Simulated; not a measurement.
# The antisite C_Si in SiC (F-43m) at charge +2, part 2 of 2

Aim: the structure, spin and electronic states of C_Si in SiC (F-43m) with charge +2. The model is a cell of 54 host atoms with 1 Si taken out and 1 C put in.

Plane-wave PAW DFT, r2SCAN and PBEsol; relaxation and single points of a defect supercell at fixed charge in a uniform background.

So far. Step 2 (Geometry, r2SCAN): Among the atoms that came to bonding distance: C18–C35 1.70 Å (from 1.89); C30–C35 1.69 Å (from 1.89); C36–C35 1.66 Å (from 1.89).

### Step 3. Single point

Level of this step: plane-wave PAW DFT, r2SCAN; single point of a charged defect supercell on the structure relaxed with r2SCAN; PAW set soft_1.

This run also reports how far each state near the gap is spread.

File qp2.point/input.yaml:

```yaml
crystal:
  checkpoint: "../qp2.relax.run"
  host: checkpoint
total_charge: 2
basis:
  ecutwfc: 500
  xc_grid: 2
hamiltonian:
  xc: r2scan
  pseudopotentials: { kind: paw, paw: { folder: soft_1 } }
kpoints:
  mp_grid: { grid: [2, 2, 2], shift: [0.5, 0.5, 0.5] }
scf:
  occupations: { method: fixed }
  max_iter: 80
output:
  forces: true
  eigenvalues: true
  charged_corrections:
    epsilon: 7.06
    static_epsilon: 10.43
    defect_position: [0.333333, 0.666667, 0.666667]
  eigenstates: { localisation: true }
  populations: true
checkpoint:
  read: "../qp2.relax.run"
  write: "../qp2.point.run"
  compress: false
  write_wavefunctions: false
  write_every: 100000
```

Started as:

```
> dft run input.yaml --threads 4 --pin off --max-ram 7536MiB --backend cpu --events-out ev --progress --plain --runs-dir out
```

Numbers of over 12 decimals in the logs are rounded to 6 here.

Log:

```text
[...]
crystal.checkpoint: the structure is that of <dir>, a `relax` run, at its step 10: its result, under r2scan at a charge of 2 e; 54 atoms read, 0 with a starting moment; crystal.structure_sha256 for this input is
[...]
Crystal: 54 atoms, lattice volume = 558.142 Å³
Basis set: ecut = 500 eV, 14163 PW (Γ), exchange–correlation on 144×144×144 points (8 copies of the dense FFT grid, shifted against one another)
Bands: 161, of which v1, the nominal top of the filled ones, is band 107 counted from 1 (106 counted from 0)
Symmetry: 1 space group operations
[...]
k-points: 4 of 8 (time reversal used)
[...]
SCF iter   1: F=—  HF=-23692.578876 eV  |F-HF|=—  |Δ(HF+E_count)|=         —  Δρ=2.85e-6  dr2=3.08e-8  dr2_τ=5.26e-10  ethr=4.55e-11  ⟨swp⟩=3.0  Hψ=1510  notcnv=0
[...]
SCF iter   2: F=-23692.578876 eV  HF=-23692.578876 eV  |F-HF|=5.77e-9  |Δ(HF+E_count)|=   9.90e-9  Δρ=1.73e-6  dr2=1.14e-8  dr2_τ=1.63e-10  ethr=1.44e-11  ⟨swp⟩=3.0  Hψ=1403  notcnv=0
SCF 1 converged in 2 iterations: F = -23692.578876 eV  dr2 = 1.14e-8
[...]
SCF converged after 2 iterations
Free energy (F): -23692.578876 eV
[...]
Internal energy: -23692.578876 eV  (E = F + TS)
E sigma→0 (E₀):  -23692.578876 eV
Fermi energy:    9.164188 eV
[...]
--- Forces (eV/Å), atoms counted from 1 ---
  atom   1  Si    -0.00109667     0.00122906    -0.00113050
  atom   2  C      0.00004582    -0.00055179    -0.00012291
  [... 14 atoms left out ...]
  atom  17  Si     0.00183833    -0.00038843    -0.00115954
  atom  18  C      0.00080263    -0.00019932    -0.00117720
  [... 10 atoms left out ...]
  atom  29  Si    -0.00030190    -0.00016062    -0.00038234
  atom  30  C     -0.00376665     0.00537045    -0.00361662
  [... 2 atoms left out ...]
  atom  33  Si    -0.00031880    -0.00158386    -0.00119591
  atom  34  C      0.00250006     0.00579500    -0.00207901
  atom  35  C     -0.00142279    -0.00802514     0.00180524
  atom  36  C      0.00238684     0.00422739     0.00215701
  [... 10 atoms left out ...]
  atom  47  Si     0.00110253    -0.00223405    -0.00013692
  [... 3 atoms left out ...]
  atom  51  Si    -0.00005072    -0.00083234     0.00297213
  [... 3 atoms left out ...]
  max |Σ_I F_I| component: 2.05e-3 eV/Å
--- Charged-cell corrections in eV (Makov–Payne, q = +2.000 e, ε = 7.060 of the electrons, 10.430 with the ions) ---
[...]
E_corr1          = +1.430985  (monopole, q²α_M/2εL)
  F Makov-Payne    = n/a  (the rows are of the electrons' constant alone; dft place-levels tells what screens the charge)
[...]
--- Band table (eV) ---
[...]
[... further k-points left out ...]
--- Löwdin populations: 54 sites ---
  site symbol       q [e]
     0     Si      2.9201
     1      C      4.9315
  [... 14 atoms left out ...]
    16     Si      2.9502
    17      C      4.6426
  [... 10 atoms left out ...]
    28     Si      2.9504
    29      C      4.6412
  [... 2 atoms left out ...]
    32     Si      2.9491
    33      C      4.6498
    34      C      3.8754
    35      C      4.6253
  [... 10 atoms left out ...]
    46     Si      2.9492
  [... 3 atoms left out ...]
    50     Si      2.9481
  [... 3 atoms left out ...]
  spilling = 0.009490 (of n_electrons = 214.000000)
```

It took 23 s on 4 threads of Intel Xeon Platinum 8259CL at 2.50GHz (Skylake/Cascade Lake), shared host; peak memory 2.4 GiB; 87 s of CPU time.

States next to the filling edge at the first k-point, on the run's own zero (eigenstates.tsv). The participation number counts the atoms that a state is spread over, of 54; bands count from 0.

```csv
spin,band,energy (eV),occupation,participation,largest share on,share
both,101,8.413,2.00,34.5,C40,0.08
both,102,8.436,2.00,37.2,C30,0.05
both,103,8.452,2.00,41.3,C30,0.04
both,104,8.622,2.00,39.5,C36,0.05
both,105,8.653,2.00,39.6,C36,0.05
both,106,9.164,2.00,40.2,C36,0.04
both,107,9.203,0.00,39.8,C36,0.04
both,108,12.090,0.00,49.1,C35,0.03
both,109,12.142,0.00,49.8,Si33,0.03
both,110,12.148,0.00,49.7,Si13,0.03
both,111,12.385,0.00,36.1,C35,0.08
```

Valence electrons by atom (Löwdin), nearest atoms first, with the excess over far atoms of the same element, which can also hold differences between inequivalent host sites (the log counts sites from 0):

```csv
atom,distance from the centre (Å),electrons,excess
C35,0.02,3.875,-1.046
C36,1.68,4.625,-0.296
C30,1.69,4.641,-0.280
C18,1.69,4.643,-0.279
C34,1.70,4.650,-0.272
Si33,3.04,2.949,0.026
Si29,3.04,2.950,0.027
Si17,3.04,2.950,0.027
```

### Step 4. Single point, PBEsol

PBEsol on the same structure is run to see how far the result rests on the functional, though not on the errors that semilocal functionals share.

File qp2.pbesol/input.yaml:

```yaml
crystal:
  checkpoint: "../qp2.relax.run"
  host: checkpoint
total_charge: 2
basis:
  ecutwfc: 420
  xc_grid: 2
hamiltonian:
  xc: pbesol
  pseudopotentials: { kind: paw, paw: { folder: soft_1 }, xc_functional: pbe }
kpoints:
  mp_grid: { grid: [2, 2, 2], shift: [0.5, 0.5, 0.5] }
scf:
  occupations: { method: fermi_dirac, width: 0.01 }
  max_iter: 80
output:
  forces: true
  eigenvalues: true
  charged_corrections:
    epsilon: 7.06
    static_epsilon: 10.43
    defect_position: [0.333333, 0.666667, 0.666667]
checkpoint:
  write: "../qp2.pbesol.run"
  compress: false
  write_wavefunctions: false
  write_every: 100000
```

Log:

```text
[...]
Crystal: 54 atoms, lattice volume = 558.142 Å³
Basis set: ecut = 420 eV, 10969 PW (Γ), exchange–correlation on 128×128×128 points (8 copies of the dense FFT grid, shifted against one another)
Bands: 161, of which v1, the nominal top of the filled ones, is band 107 counted from 1 (106 counted from 0)
Symmetry: 1 space group operations
[...]
k-points: 4 of 8 (time reversal used)
[...]
SCF iter   1: F=—  HF=-23133.306277 eV  |F-HF|=—  |Δ(HF+E_count)|=         —  Δρ=1.33e-1  dr2=1.25e2  ethr=3.10e-3  ⟨swp⟩=6.0  Hψ=2978  notcnv=0  defer=123
[...]
SCF iter   8: F=-23094.987107 eV  HF=-23094.987107 eV  |F-HF|=4.95e-9  |Δ(HF+E_count)|=   3.82e-8  Δρ=1.46e-6  dr2=1.33e-8  ethr=4.67e-11  ⟨swp⟩=17.5  Hψ=4851  notcnv=0
SCF 1 converged in 8 iterations: F = -23094.987107 eV  dr2 = 1.33e-8
[...]
SCF converged after 8 iterations
Free energy (F): -23094.987107 eV
[...]
Internal energy: -23094.979606 eV  (E = F + TS)
E sigma→0 (E₀):  -23094.983356 eV
Entropy (-TS):   -0.007501 eV (-0.139 meV/atom)
Fermi energy:    9.092041 eV
[...]
--- Forces (eV/Å), atoms counted from 1 ---
  atom   1  Si    -0.02292844    -0.01775672     0.02670627
  atom   2  C      0.01384810     0.01928139    -0.02364161
  [... 14 atoms left out ...]
  atom  17  Si     0.06153809    -0.02467748     0.01652025
  atom  18  C     -0.17039915     0.24043635     0.16002449
  [... 10 atoms left out ...]
  atom  29  Si    -0.01561956     0.05272377     0.01758256
  atom  30  C      0.22214339    -0.15397713     0.15694304
  [... 2 atoms left out ...]
  atom  33  Si    -0.01490740    -0.02474464     0.08546914
  atom  34  C      0.23194579     0.24910827    -0.22214607
  atom  35  C     -0.04858161    -0.07877741     0.07207585
  atom  36  C     -0.16628635    -0.14888091    -0.24029134
  [... 10 atoms left out ...]
  atom  47  Si    -0.01278078    -0.03769542    -0.05381966
  [... 3 atoms left out ...]
  atom  51  Si    -0.00683738    -0.10252168     0.01510754
  [... 3 atoms left out ...]
  max |Σ_I F_I| component: 1.24e-5 eV/Å
[...]
E_corr1          = +1.430985  (monopole, q²α_M/2εL)
[...]
--- Band table (eV) ---
[...]
[... further k-points left out ...]
```

Wall time 23 s (4 threads); peak memory 1.9 GiB; 88 s of CPU time.

Under PBEsol at a 2×2×2 shifted mesh the largest force component on this structure is 0.25 eV/Å, so it isn't at rest in these settings.

From the caveats of place-levels on the r2SCAN run of this state at a 2×2×2 shifted mesh, each cut to its opening words:

- charge +2: it parts from the run at its places by a charge that spreads by about 3 Å along one vector (1.3 Å or more is wide), by its potential at epsilon 7.06, taken for [...]
- charge +2: a band-filling correction moves a carrier to the host's band edge, which changes its energy by -0.695 eV
- charge +2: its alignment with the host at atomic sites is doubtful: the mean over the far sites moves by -0.1155 eV from their farther parts to their nearer, more than [...]
- charge +2: filled levels lie above empty ones at the fixed electron count

### Step 5. Results

* charge: +2
* total moment: none, the run has no spin polarisation
* energy gained in the first finished relaxation of this state as set up: 3.18 eV, from the randomly displaced start
* largest displacement from the ideal sites (r2SCAN): 0.21 Å
* neighbours of C35 (r2SCAN): C 1.66, C 1.69, C 1.70, C 1.72, Si 3.04, Si 3.04, Si 3.04, Si 3.04, Si 3.04, Si 3.05, Si 3.05, Si 3.05, Si 3.05, Si 3.05 Å
* move of C35 off its site: 0.02 Å
* states at the filling edge: highest filled above lowest empty

What this shows: At charge +2 the cell relaxes by 3.18 eV from its start (a figure that depends in part on that start) in its first finished relaxation; after the last one (r2SCAN) atoms stand up to 0.21 Å from the ideal sites. place-levels (r2SCAN) holds charge +2 at 0 μB (lowest) and 2 μB (0.14 eV over the lowest), and puts (+2/+1) at 0.00 eV (with band filling) (no change of the lowest state) above the valence top, with a gap of 1.71 eV. The energy fell by 3.178 eV from the randomly displaced start; against the sites as typed, C36 ends farthest off, by 0.21 Å, once the mean shift is taken out. Against a neutral run at the same places, place-levels reads the difference in charge as wide (2.97 Å where it is widest against the cell, wide from 1.31 Å); the carrier so read can be that of either run. Under r2SCAN at a 2×2×2 shifted mesh, the highest filled level lies above the lowest empty one, over k-points or spin channels, which fixed occupations don't describe. Under r2SCAN at a 2×2×2 shifted mesh, the place-levels run that reads this state adds a band-filling term of -0.69 eV, which it does where it finds carriers beyond a band edge of the host. Under PBEsol at a 2×2×2 shifted mesh, the place-levels run that reads this state adds a band-filling term of -0.65 eV, which it does where it finds carriers beyond a band edge of the host. What this leaves open: r2SCAN makes the gap too small and tends to spread out bound carriers.

[Logs are printed without paths, hosts, clocks, repeated set-up lines and the standing remarks that a program may print on its own settings, such as how far it seeks lower states.]

[Hosts, paths, dates, database ids (printed as entryN), source tags and the programs' standing remarks are cut or masked in the printed files.]

[A defect's name tells the site on which it was built; relaxed atoms can leave that site.]

[For some hosts the program warned that the k-mesh of the response run may be too coarse for force constants and the static dielectric constant; such warnings are not shown here.]
